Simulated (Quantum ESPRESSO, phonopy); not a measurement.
## Be2C: free energy at 0 K against volume, fitted and tested on a withheld row

The database entry behind the starting cell differs from later determinations by our own check (0.1 to 0.3 % short, probably kX units), so it need not match the best structure at ambient conditions.

System: Be2C, 2 Be and 1 C in the cell, space group Fm-3m. From the study “Grüneisen parameters and expansion of Be2C (Fm-3m)”.

Method: DFT PBE, scalar-relativistic, plane waves, SSSP efficiency pseudopotentials (Quantum ESPRESSO 7.5). Settings shared by all rows: cutoff 60 Ry. The q-mesh is coarse, and the expansion can converge slowly with it.

Computed values, one withheld:

| volume (Å³/atom) | free energy at 0 K (meV/atom) |
| --- | --- |
| 6.5722 | 9.74 |
| 6.6738 | ? |
| 6.7754 | 1.13 |
| 6.8771 | -0.15 |
| 6.9787 | 0.42 |
| 7.1142 | 3.82 |

**Question.** Fit the rows given and predict the free energy at 0 K at volume = 6.6738 Å³/atom.

**Law.** Energy against volume follows the Birch–Murnaghan form, which is a polynomial in the Eulerian strain: second order (which fixes B′ at 4), a parabola in t = (V/6.8771)^(−2/3) − 1. In symbols, E = c0 + c1 t + c2 t², with free energy at 0 K in meV/atom.

**Fit.** Least squares on 5 rows gives c0 = -0.1458, c1 = 33.0605 and c2 = 9417.96.

| volume (Å³/atom) | t | computed | fit | computed − fit |
| --- | --- | --- | --- | --- |
| 6.5722 | 0.030694 | 9.74 | 9.742 | -0.002 |
| 6.7754 | 0.0099819 | 1.13 | 1.123 | 0.007 |
| 6.8771 | 0 | -0.15 | -0.146 | -0.004 |
| 6.9787 | -0.0097294 | 0.42 | 0.424 | -0.004 |
| 7.1142 | -0.022344 | 3.82 | 3.817 | 0.003 |

The slope vanishes at t = -0.001755, so the minimum lies at V = 6.8771 × (1 + t)^(−3/2) = 6.895 Å³/atom. There B = V d²E/dV² = (4/9)(1 + t)² (d²E/dt²) / V = 194 GPa.

**Prediction.** At volume = 6.6738 Å³/atom, t = 0.020207, so the law predicts 4.368 meV/atom. The computed value is 4.38 meV/atom, 0.012 above the prediction. The row lies between fitted rows, so this is an interpolation. The miss is 2.8 times the rms residual of the fit, 0.004.

Measured cost of this study's runs, whether or not they are used above (PBE, Be2C, cutoff 60 Ry), on shared hosts:

| program | run | atoms | k-mesh | supercell | hardware | runs | wall time |
| --- | --- | --- | --- | --- | --- | --- | --- |
| Quantum ESPRESSO's pw.x | SCF | 3 | 8×8×8 | – | 8 MPI ranks of Arm Neoverse N1 | 1 | 4 s |
| Quantum ESPRESSO's pw.x | cell relaxation | 3 | 12×12×12 | – | 8 MPI ranks of Arm Neoverse N1 | 1 | 22 s |
| Quantum ESPRESSO's pw.x | SCF | 3 | 12×12×12 | – | 8 MPI ranks of Arm Neoverse N1 | 6 | 8.1 to 12 s each |
| Quantum ESPRESSO's ph.x | phonons by linear response | 3 | 12×12×12 | – | 8 MPI ranks of Arm Neoverse N1 | 6 | 2 to 2.3 min each |
| Quantum ESPRESSO's pw.x | SCF | 24 in the unit cell | 4×4×4 | 2×2×2 | 4 MPI ranks of Arm Neoverse N1 | 7 | 3.5 to 4.5 min each |

Each time is that of one step. Some steps read the files of earlier runs, which need not all be listed here.

[Hosts, paths, dates, database ids (printed as entryN), source tags and the programs' standing remarks are cut or masked in the printed files.]

[A step with changed settings may run another functional than the one named; its input shows which.]
